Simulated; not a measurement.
# Polarisability and absorbance of two-dimensional MoSe2 (model structure)

Wanted: the polarisability per area and the absorbance of a MoSe2 (model structure) sheet. The structure is a model built here, which may or may not match a known phase.

Method: DFT, PBE, plane-wave PAW, default files, scalar-relativistic, independent-particle optical response without local fields.

This is a report of a sequence of runs, with most program output left out.

## 1. The starting structure

The cell holds 3 atoms: 1 Mo and 2 Se. Its edges and angles: a = 3.406 Å, b = 3.406 Å, c = 30.369 Å, α = 90.0°, β = 90.0°, γ = 60.0°. All S replaced by Se in a single layer of MoS2. Vacuum lies along c. The height across the vacuum is the one that the program set for its solve, not the one typed.

## 2. Relaxation

The structure was built or cut out here, so it is relaxed before any spectrum is computed.

This step: DFT, PBE, plane-wave PAW, default files, scalar-relativistic, relaxation.

Input file input.yaml:

```yaml
crystal:
  lattice:
    - [3.40621154, 0.0, 0.0]
    - [1.70310577, 2.94986573, 0.0]
    - [0.0, 0.0, 19.05749833]
  atoms:
    - { symbol: Mo, position: [0.33333333, 0.33333333, 0.5] }
    - { symbol: Se, position: [0.0, 0.0, 0.41383205] }
    - { symbol: Se, position: [0.66666667, 0.66666667, 0.58616795] }
  periodic: [true, true, false]
kpoints:
  mp_grid: { grid: [9, 9, 1] }
scf:
  occupations: { method: fermi_dirac, width: 0.05 }
hamiltonian:
  xc: pbe
  pseudopotentials: { kind: paw }
output:
  forces: true
  stress: true
relax:
  f_tol: 0.02
  max_steps: 50
  cell: {}
```

Launch:

```bash
$ dft run input.yaml --threads 4 --pin off --max-ram 8192MiB --backend cpu --events-out ev --progress --plain --runs-dir out
```

The job ended after 13 s (4 threads of Intel Xeon Platinum 8488C (Sapphire Rapids), shared host; peak memory 0.78 GiB; 25 s of CPU time).

With the open boundary the program solves in a cell lengthened to 30.4 Å along the normal; volumes below are of that cell.

The steps of the relaxation:

| step | energy less that of the first step (eV) | largest force component (eV/Å) | volume (Å³) |
| --- | --- | --- | --- |
| 1 | 0.0000 | 0.2218 | 305.14 |
| 2 | -0.0623 | 0.2936 | 287.20 |
| 3 | -0.0703 | 0.0247 | 284.35 |
| 4 | -0.0704 | 0.0023 | 284.39 |
| 5* | -0.0698 | 0.0025 | 284.39 |

Relaxation steps marked * repeat the geometry before them on a plane-wave basis chosen anew for their cell, so energy and pressure can jump there.

Forces are held to the 12 operations that the run works with; a distortion that breaks them can't arise in this run.

| cell as run | before | after | change |
| --- | --- | --- | --- |
| a (Å) | 3.406 | 3.288 | -3.5 % |
| b (Å) | 3.406 | 3.288 | -3.5 % |

The atoms that moved most (Å, along periodic axes as changes of fractional coordinates times the final cell, across vacuum about the mean position):

| atom | dx | dy | dz | length |
| --- | --- | --- | --- | --- |
| Se2 | 0.000 | 0.000 | -0.075 | 0.075 |
| Se3 | 0.000 | 0.000 | 0.075 | 0.075 |

Final coordinates:

```cif
data_structure
_symmetry_space_group_name_H-M 'P 1'
_symmetry_Int_Tables_number 1
_cell_length_a 3.2884
_cell_length_b 3.2884
_cell_length_c 30.3686
_cell_angle_alpha 90.000
_cell_angle_beta 90.000
_cell_angle_gamma 60.000
_cell_volume 284.39
loop_
_atom_site_label
_atom_site_type_symbol
_atom_site_fract_x
_atom_site_fract_y
_atom_site_fract_z
_atom_site_occupancy
Mo1 Mo 0.33333 0.33333 0.31377 1
Se2 Se 0.00000 0.00000 0.25722 1
Se3 Se 0.66667 0.66667 0.37032 1
```

The relaxation ends with a largest force component of 0.0025 eV/Å.

## 3. Ground state and bands

First the ground state: is it a metal or has it a gap?

This step: DFT, PBE, plane-wave PAW, default files, scalar-relativistic, ground state.

The cell differs from the one that the last finished run ended in (c 30.369 → 18.430 Å).

Input file input.yaml:

```yaml
crystal:
  lattice:
    - [3.28836834, 0.0, 0.0]
    - [1.64418417, 2.8478105194, 0.0]
    - [0.0, 0.0, 18.43]
  atoms:
    - { symbol: Mo, position: [0.3333333333, 0.3333333333, 0.5] }
    - { symbol: Se, position: [0.0, 0.0, 0.4068212833] }
    - { symbol: Se, position: [0.6666666667, 0.6666666667, 0.5931787167] }
kpoints:
  mp_grid: { grid: [9, 9, 1] }
  band_path:
    path:
      - [0.0, 0.0, 0.0]
      - [0.0, -0.5, 0.0]
      - [0.33333333, -0.33333333, 0.0]
      - [0.0, 0.0, 0.0]
    npoints: 20
scf:
  occupations: { method: fermi_dirac, width: 0.05 }
  n_extra_bands: 7
hamiltonian:
  xc: pbe
  pseudopotentials: { kind: paw }
output:
  forces: true
  stress: true
  populations: true
  write_bands: true
```

The job ended after 2 s (4 threads; peak memory 0.66 GiB).

This step gave:

* free energy: -15895.5272 eV
* Fermi energy: 1.504 eV
* electrons: 46
* symmetry operations: 12
* gap on the path: 0 eV

There are states at the Fermi level within the smearing, so the occupations stay smeared and the carriers get a Drude term.

Electronic bands along the path, in eV, zero at the Fermi level; # counts the bands kept:

| point | #4 | #5 | #6 | #7 | #8 | #9 | #10 | #11 |
| --- | --- | --- | --- | --- | --- | --- | --- | --- |
| Γ | -2.94 | -1.18 | -0.73 | -0.73 | 0.52 | 0.52 | 3.28 | 3.28 |
| halfway | -2.94 | -2.27 | -1.45 | -1.44 | 0.43 | 0.97 | 2.15 | 3.06 |
| M | -3.39 | -2.66 | -2.07 | -1.11 | 1.02 | 1.51 | 3.18 | 3.72 |
| halfway | -3.80 | -3.40 | -2.79 | -0.58 | 0.93 | 1.33 | 2.30 | 3.59 |
| K | -3.73 | -3.62 | -3.62 | 0.35 | 0.35 | 0.88 | 2.88 | 2.88 |
| halfway | -3.22 | -2.81 | -1.94 | -0.72 | 0.12 | 1.04 | 2.10 | 2.92 |
| Γ | -2.94 | -1.18 | -0.73 | -0.73 | 0.52 | 0.52 | 3.28 | 3.28 |

## 4. Spectrum

With the density converged, the vertical transitions are summed over the zone.

This step: DFT, PBE, plane-wave PAW, default files, scalar-relativistic, independent-particle optical response without local fields.

input.yaml, the sections that differ from step 3:

```yaml
kpoints:
  mp_grid: { grid: [12, 12, 1] }
scf:
  occupations: { method: fermi_dirac, width: 0.05 }
output:
  optics:
    e_range: [0, 10]
    de: 0.05
    sigma: 0.1
    drude_damping: 0.03
    nscf_kmesh: { grid: [24, 24, 1] }
    bands: { spectra_wanted_up_to: 10 }
# crystal, hamiltonian: as in step 3
```

It took 34 s on 4 threads; peak memory 1.7 GiB.

Numbers from this step:

* strongest absorbance peak: 5.092 eV
* peak absorbance: 18.89 %
* bands summed: 51
* spectra valid up to: 14.60 eV
* program's estimate of the k-sum error in Im epsilon: 0.09 %
* electrons in the f-sum: 21.02

The absorbance of the free sheet, E ∥ x or y has structure finer than the step of the table below, so its rows give means over 0.25 eV, whole bins alone (the curve runs from 0.3 to 10 eV). Peaks (eV: height): 1.400: 15.3, 1.750: 16.5, 3.650: 14.0, 4.150: 18.1, 5.100: 18.9, 6.700: 15.2, 8.750: 13.0.

The absorbance of the free sheet, E ∥ x or y by photon energy; means over each step:

| photon energy (eV) | absorbance of the free sheet, E ∥ x or y (%) |
| --- | --- |
| 0.50 | 3.64 |
| 0.75 | 3.75 |
| 1.00 | 4.52 |
| 1.25 | 10.3 |
| 1.50 | 14.1 |
| 1.75 | 15.4 |
| 2.00 | 12.8 |
| 2.25 | 8.80 |
| 2.50 | 4.95 |
| 2.75 | 6.47 |
| 3.00 | 9.11 |
| 3.25 | 10.1 |
| 3.50 | 11.1 |
| 3.75 | 12.4 |
| 4.00 | 13.9 |
| 4.25 | 17.1 |
| 4.50 | 12.8 |
| 4.75 | 12.9 |
| 5.00 | 16.7 |
| 5.25 | 15.3 |
| 5.50 | 12.7 |
| 5.75 | 10.6 |
| 6.00 | 8.94 |
| 6.25 | 8.85 |
| 6.50 | 9.14 |
| 6.75 | 12.8 |
| 7.00 | 6.94 |
| 7.25 | 6.55 |
| 7.50 | 6.84 |
| 7.75 | 4.72 |
| 8.00 | 5.55 |
| 8.25 | 10.2 |
| 8.50 | 11.0 |
| 8.75 | 12.6 |
| 9.00 | 11.5 |
| 9.25 | 11.8 |
| 9.50 | 10.4 |
| 9.75 | 13.0 |

The Im polarisability per area, E ∥ x or y has structure finer than the step of the table below, so its rows give means over 0.25 eV, whole bins alone (the curve runs from 0.3 to 10 eV). Peaks (eV: height): 1.400: 20.5, 1.750: 17.9, 3.650: 7.04, 4.150: 8.50, 5.100: 7.27, 6.700: 4.24.

Im polarisability per area, E ∥ x or y against photon energy; means over each step:

photon energy (eV), Im polarisability per area, E ∥ x or y (Å) and a bar:
```
     0.50       12.3 #####################
     0.75        8.2 #############
     1.00        7.4 ############
     1.25       14.5 #########################
     1.50       17.4 ##############################
     1.75       16.5 ############################
     2.00       11.7 ###################
     2.25        6.8 ###########
     2.50        3.3 ####
     2.75        4.0 #####
     3.00        5.3 ########
     3.25        5.4 ########
     3.50        5.6 ########
     3.75        6.0 #########
     4.00        6.4 ##########
     4.25        7.7 ############
     4.50        5.2 ########
     4.75        4.9 #######
     5.00        6.4 ##########
     5.25        5.5 ########
     5.50        4.2 ######
     5.75        3.3 ####
     6.00        2.6 ###
     6.25        2.4 ###
     6.50        2.4 ###
     6.75        3.5 ####
     7.00        1.7 #
     7.25        1.5 #
     7.50        1.5 #
     7.75        1.0 
     8.00        1.2 
     8.25        2.2 ##
     8.50        2.3 ##
     8.75        2.6 ###
     9.00        2.3 ##
     9.25        2.3 ##
     9.50        1.9 ##
     9.75        2.4 ###
```

Re polarisability per area, E ∥ x or y against photon energy:

| photon energy (eV) | Re polarisability per area, E ∥ x or y (Å) |
| --- | --- |
| 0.5 | -13.2 |
| 1.0 | 7.04 |
| 1.5 | 1.81 |
| 2.0 | -3.80 |
| 2.5 | -1.53 |
| 3.0 | 1.71 |
| 3.5 | 2.41 |
| 4.0 | 3.20 |
| 4.5 | -1.56 |
| 5.0 | 0.214 |
| 5.5 | -2.47 |
| 6.0 | -1.98 |
| 6.5 | -0.614 |
| 7.0 | -2.12 |
| 7.5 | -1.25 |
| 8.0 | 0.367 |
| 8.5 | 0.182 |
| 9.0 | -0.300 |
| 9.5 | -0.137 |
| 10.0 | 0.00572 |

## 5. Outcome

```
gap on the path           : 0 eV
strongest absorbance peak : 5.09 eV
peak absorbance           : 18.9 %
```

At this level (PBE, independent particles) the MoSe2 sheet is metallic or nearly so and absorbs 8.7 % of green light at normal incidence. In the base run the highest peak of the absorbance, the carriers’ rise at the lowest energies apart, is 18.9 % of normally incident light, at 5.09 eV (E ∥ x, up to 10 eV). The carriers' damping of 0.03 eV is typed, not computed; it shapes the response at the lowest energies. The run has no spin polarisation; magnetic order or correlation, untested here, could change the spectrum. In the base run the cell is 18.4 Å high, and the in-plane polarisability is (ε − 1) times that height over 4π; a run in another cell uses its own height. The Fermi-Dirac width of 0.05 eV acts as an electron temperature of 580 K in the carriers' term.

[Logs are printed without paths, hosts, clocks, repeated set-up lines and the standing remarks that a program may print on its own settings, such as how far it seeks lower states.]

[Hosts, paths, dates, database ids (printed as entryN), source tags and the programs' standing remarks are cut or masked in the printed files.]
